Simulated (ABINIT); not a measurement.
## K2S (Fm-3m): G0W0 with ABINIT, start to end

Wanted: ground state, empty states, screening and self-energy for K2S (Fm-3m).

Main program and level: ABINIT 10.8.3; PBE and many-body steps on it, plane waves.

### Step 1. The starting structure

Symmetry: Fm-3m, No. 225, cubic system. Conventional cell: a = 7.391 Å, b = 7.391 Å, c = 7.391 Å, α = 90.00°, β = 90.00°, γ = 90.00°. Nearest to K lie 4 S at 3.20 Å. Nearest to S lie 8 K at 3.20 Å. Farther neighbours and most contacts between anions are not listed.

As a file:

```cif
data_structure
_symmetry_space_group_name_H-M 'Fm-3m'
_symmetry_Int_Tables_number 225
_cell_length_a 7.3910
_cell_length_b 7.3910
_cell_length_c 7.3910
_cell_angle_alpha 90.000
_cell_angle_beta 90.000
_cell_angle_gamma 90.000
_cell_volume 403.75
loop_
_atom_site_label
_atom_site_type_symbol
_atom_site_symmetry_multiplicity
_atom_site_Wyckoff_symbol
_atom_site_fract_x
_atom_site_fract_y
_atom_site_fract_z
_atom_site_occupancy
K1 K 8 c 0.25000 0.75000 0.75000 1
S1 S 4 a 0.00000 0.00000 0.00000 1
```

The cell and positions come from the Crystallography Open Database and are kept as given unless a step says otherwise.

### Step 2. Ground state

This step: ABINIT 10.8.3; DFT, PBE, plane waves, norm-conserving pseudopotentials.

The ground-state density comes first.

File run.abi:

```
acell 3*1.0 Angstrom
rprim 
  -0.000000000000 3.695500000000 3.695500000000
  3.695500000000 -0.000000000000 3.695500000000
  3.695500000000 3.695500000000 -0.000000000000
ntypat 2
znucl 19 16
natom 3
typat 1 1 2
xred 
  0.250000000000 0.250000000000 0.250000000000
  0.750000000000 0.750000000000 0.750000000000
  0.000000000000 0.000000000000 0.000000000000
pp_dirpath "pseudos"
pseudos "K.upf, S.upf"
ecut 33
ngkpt 6 6 6
nshiftk 1
shiftk 0 0 0
kptopt 1
chksymbreak 0
nband 17
occopt 1
tolvrs 1e-10
nstep 60
prtwf 0
optforces 0
optstress 0
indata_prefix "in"
outdata_prefix "out"
tmpdata_prefix "tmp"
```

Run with:

```sh
OMP_NUM_THREADS=1 mpirun -n 4 abinit run.abi > log
```

Numbers of over 12 decimals in the logs are rounded to 6 here.

The program printed:

```text
.Version 10.8.3 of ABINIT. v10.8.2 released Aug 2026.

 Symmetries : space group Fm -3 m (#225); Bravais cF (face-center cubic)
================================================================================
 Values of the parameters that define the memory need of the present run
     intxc =       0    ionmov =       0      iscf =       7    lmnmax =       6
     lnmax =       6     mgfft =      54  mpssoang =       3    mqgrid =    3001
     natom =       3  nloc_mem =       1    nspden =       1   nspinor =       1
    nsppol =       1      nsym =      48    n1xccc =    2501    ntypat =       2
    occopt =       1   xclevel =       2
-    mband =          17        mffmem =           1         mkmem =           4
       mpw =        6190          nfft =      157464          nkpt =          16
================================================================================
  Rough estimation (10% accuracy) of disk space for files :
================================================================================

--------------------------------------------------------------------------------
------------- Echo of variables that govern the present computation ------------
--------------------------------------------------------------------------------
 -outvars: echo values of preprocessed input variables --------
            acell      1.8897261259E+00  1.8897261259E+00  1.8897261259E+00 Bohr

      chksymbreak           0
             ecut      3.30000000E+01 Hartree
-          fftalg         312

              ixc     -101130
              kpt      0.00000000E+00  0.00000000E+00  0.00000000E+00
                       1.66666667E-01  0.00000000E+00  0.00000000E+00
                       3.33333333E-01  0.00000000E+00  0.00000000E+00
                       5.00000000E-01  0.00000000E+00  0.00000000E+00
                       1.66666667E-01  1.66666667E-01  0.00000000E+00
                       3.33333333E-01  1.66666667E-01  0.00000000E+00
                       5.00000000E-01  1.66666667E-01  0.00000000E+00
                      -3.33333333E-01  1.66666667E-01  0.00000000E+00
                      -1.66666667E-01  1.66666667E-01  0.00000000E+00
   [... 5 further rows ...]
                      -3.33333333E-01  3.33333333E-01  1.66666667E-01
                      -3.33333333E-01  5.00000000E-01  1.66666667E-01
         kptrlatt        6    0    0      0    6    0      0    0    6
          kptrlen      5.92568174E+01
P           mkmem           4
            natom           3
            nband          17
            ngfft          54      54      54
             nkpt          16
            nstep          60
             nsym          48
           ntypat           2
              occ      2.000000  2.000000  2.000000  2.000000  2.000000  2.000000
                       2.000000  2.000000  2.000000  2.000000  2.000000  2.000000
                       0.000000  0.000000  0.000000  0.000000  0.000000
        optforces           0
        optstress           0
            prtwf           0
            rprim     -0.0000000000E+00  3.6955000000E+00  3.6955000000E+00
[...]
spgroup         225

           tolvrs      1.00000000E-10

             xred      2.5000000000E-01  2.5000000000E-01  2.5000000000E-01
[...]
znucl       19.00000   16.00000

================================================================================

 chkinp: Checking input parameters for consistency.

================================================================================
== DATASET  1 ==================================================================
-   mpi_nproc: 4, omp_nthreads: 1 (-1 if OMP is not activated)

--- !DatasetInfo
iteration_state: {dtset: 1, }
dimensions: {natom: 3, nkpt: 16, mband: 17, nsppol: 1, nspinor: 1, nspden: 1, mpw: 6190, }
cutoff_energies: {ecut:  33.0, pawecutdg:  -1.0, }
electrons: {nelect:   2.40000000E+01, charge:   0.00000000E+00, occopt:   1.00000000E+00, tsmear:   1.00000000E-02, }

 Real(R)+Recip(G) space primitive vectors, cartesian coordinates (Bohr,Bohr^-1):
 R(1)=  0.0000000  6.9834829  6.9834829  G(1)= -0.0715975  0.0715975  0.0715975
 R(2)=  6.9834829  0.0000000  6.9834829  G(2)=  0.0715975 -0.0715975  0.0715975
 R(3)=  6.9834829  6.9834829  0.0000000  G(3)=  0.0715975  0.0715975 -0.0715975
 Unit cell volume ucvol=  6.8115542E+02 bohr^3
 Angles (23,13,12)=  6.00000000E+01  6.00000000E+01  6.00000000E+01 degrees

 getcut: wavevector=  0.0000  0.0000  0.0000  ngfft=  54  54  54
         ecut(hartree)=     33.000   => boxcut(ratio)=   2.11511

--- Pseudopotential description ------------------------------------------------
- K Generated using ONCVPSP code by D. R. Hamann
- 19.00000   9.00000  171031                  znucl, zion, pspdat
12 -101130 2 -1 2222                          pspcod,pspxc,lmax,lloc,mmax
     nproj     2     2     2
  pspatm : epsatm=    8.42413758
         --- l  ekb(1:nproj) -->
[...]
pspatm: atomic psp has been read  and splines computed

- S Generated using ONCVPSP code by D. R. Hamann
- 16.00000   6.00000  171031                  znucl, zion, pspdat
12 -101130 2 -1 1146                          pspcod,pspxc,lmax,lloc,mmax
     nproj     2     2     2
  pspatm : epsatm=    9.01821529
         --- l  ekb(1:nproj) -->
[...]
pspatm: atomic psp has been read  and splines computed

   6.20795771E+02                                ecore*ucvol(ha*bohr**3)
--------------------------------------------------------------------------------

_setup2: Arith. and geom. avg. npw (full set) are    6170.023    6170.008

================================================================================

--- !BeginCycle
iteration_state: {dtset: 1, }
solver: {iscf: 7, nstep: 60, nline: 4, wfoptalg: 0, }
tolerances: {tolvrs: 1.00E-10, }

     iter   Etot(hartree)      deltaE(h)  residm     vres2
 ETOT  1  -71.162727841318    -7.116E+01 3.729E-02 9.050E+02
 ETOT  2  -71.255172760298    -9.244E-02 1.017E-02 9.104E+01
 ETOT  3  -71.264903335253    -9.731E-03 2.040E-03 2.525E+00
 ETOT  4  -71.265058176640    -1.548E-04 1.296E-03 6.359E-02
 ETOT  5  -71.265060795038    -2.618E-06 9.894E-04 3.355E-03
 ETOT  6  -71.265060867956    -7.292E-08 2.894E-04 4.727E-04
 ETOT  7  -71.265060878475    -1.052E-08 3.807E-04 9.137E-05
 ETOT  8  -71.265060879995    -1.520E-09 2.096E-04 1.325E-05
 ETOT  9  -71.265060880234    -2.383E-10 2.088E-04 1.098E-07
 ETOT 10  -71.265060880236    -2.572E-12 1.701E-04 4.153E-09
 ETOT 11  -71.265060880238    -1.464E-12 1.900E-04 1.101E-10
 ETOT 12  -71.265060880235     2.146E-12 1.321E-04 9.507E-12

 At SCF step   12       vres2   =  9.51E-12 < tolvrs=  1.00E-10 =>converged.

--- !ResultsGS
iteration_state: {dtset: 1, }
comment   : Summary of ground state results
lattice_vectors:
- [ -0.0000000,   6.9834829,   6.9834829, ]
- [  6.9834829,  -0.0000000,   6.9834829, ]
- [  6.9834829,   6.9834829,  -0.0000000, ]
lattice_lengths: [   9.87614,    9.87614,    9.87614, ]
lattice_angles: [ 60.000,  60.000,  60.000, ] # degrees, (23, 13, 12)
lattice_volume:   6.8115542E+02
convergence: {deltae:  2.146E-12, res2:  9.507E-12, residm:  1.321E-04, diffor:  0.000E+00, }
etotal    :  -7.12650609E+01
entropy   :   0.00000000E+00
fermie    :   6.17436031E-02
cartesian_stress_tensor: null
pressure_GPa: null
xred      :
- [  2.5000E-01,   2.5000E-01,   2.5000E-01,  K]
- [  7.5000E-01,   7.5000E-01,   7.5000E-01,  K]
- [  0.0000E+00,   0.0000E+00,   0.0000E+00,  S]
cartesian_forces: null
force_length_stats: {min: null, max: null, mean: null, }

 Integrated electronic density in atomic spheres:
 ------------------------------------------------
 Atom  Sphere_radius  Integrated_density
[...]
2        2.00000          6.93116406
    3        2.00000          3.88367903
================================================================================

 ----iterations are completed or convergence reached----

 Mean square residual over all n,k,spin=   96.969E-08; max=  13.214E-05
 reduced coordinates (array xred) for    3 atoms
       0.250000000000      0.250000000000      0.250000000000
       0.750000000000      0.750000000000      0.750000000000
       0.000000000000      0.000000000000      0.000000000000
 rms dE/dt=  0.0000E+00; max dE/dt=  0.0000E+00; dE/dt below (all hartree)
    1       0.000000000000      0.000000000000      0.000000000000
    2       0.000000000000      0.000000000000      0.000000000000
    3       0.000000000000      0.000000000000      0.000000000000

 cartesian coordinates (angstrom) at end:
    1      1.847750     1.847750     1.847750
    2      5.543250     5.543250     5.543250
    3      0.000000     0.000000     0.000000
 length scales=  1.889726125908  1.889726125908  1.889726125908 bohr
              =  1.000000000000  1.000000000000  1.000000000000 angstroms
 prteigrs : about to open file out_EIG
 Fermi (or HOMO) energy (hartree) =   0.06174   Average Vxc (hartree)=  -0.27336
 Eigenvalues (hartree) for nkpt=  16  k points:
 kpt#   1, nband= 17, wtk=  0.00463, kpt=  0.0000  0.0000  0.0000 (reduced coord)
  -1.01174   -1.00865   -0.40887   -0.40887   -0.40887   -0.40001   -0.40001   -0.40001
  -0.29173    0.05434    0.05434    0.05434    0.14977    0.26265    0.26265    0.33668
   0.33668
 prteigrs : prtvol=0 or 1, do not print more k-points.

--- !EnergyTerms
iteration_state     : {dtset: 1, }
comment             : Components of total free energy in Hartree
kinetic             :  2.44997595901755E+01
hartree             :  1.69040891048402E+01
xc                  : -1.60388693117639E+01
Ewald energy        : -4.50189971773756E+01
psp_core            :  9.11386376255491E-01
local_psp           : -6.24657412572776E+01
non_local_psp       :  9.94331179491047E+00
total_energy        : -7.12650608802354E+01
total_energy_eV     : -1.93922109745544E+03
band_energy         : -9.16122722763190E+00

== END DATASET(S) ==============================================================
================================================================================

 -outvars: echo values of variables after computation  --------
           etotal     -7.1265060880E+01
            nband          17
             nkpt          16
          spgroup         225
 [... the other variables as echoed above ...]

 Calculation completed.
```

The job ended after 36 s (4 MPI ranks of Arm Neoverse N1, shared host; peak memory 0.4 GiB; 2.4 min of CPU time).

Numbers from this step:

```
total energy               : -1939.2211 eV
gap                        : 2.395 eV
k of the valence top       : 0.5, 0.5, 0
k of the conduction bottom : 0, 0, 0
least direct gap           : 2.597 eV
```

The gap is indirect, with the least direct gap 0.20 eV higher.

(Continued in part 2 of 3.)

[Paths, hosts, dates, memory and timing lines, banners, echoed tables and standing remarks are left out of the program output.]

[Logs are printed without paths, hosts, clocks, repeated set-up lines and the standing remarks that a program may print on its own settings, such as how far it seeks lower states.]

[Runs of the session that timed out or met a known fault of the program may be left out.]

[Hosts, paths, dates, database ids (printed as entryN), source tags and the programs' standing remarks are cut or masked in the printed files.]

[G0W0 gaps are taken among the corrected bands and points alone; a level outside them can change the order at an edge.]

[Where the unnamed code stands beside ABINIT at settings called matched, ABINIT's density can come from a denser mesh and the files from another edition; pairs whose starting gaps differed by over 0.03 eV were left out, so agreement reads better than it is.]
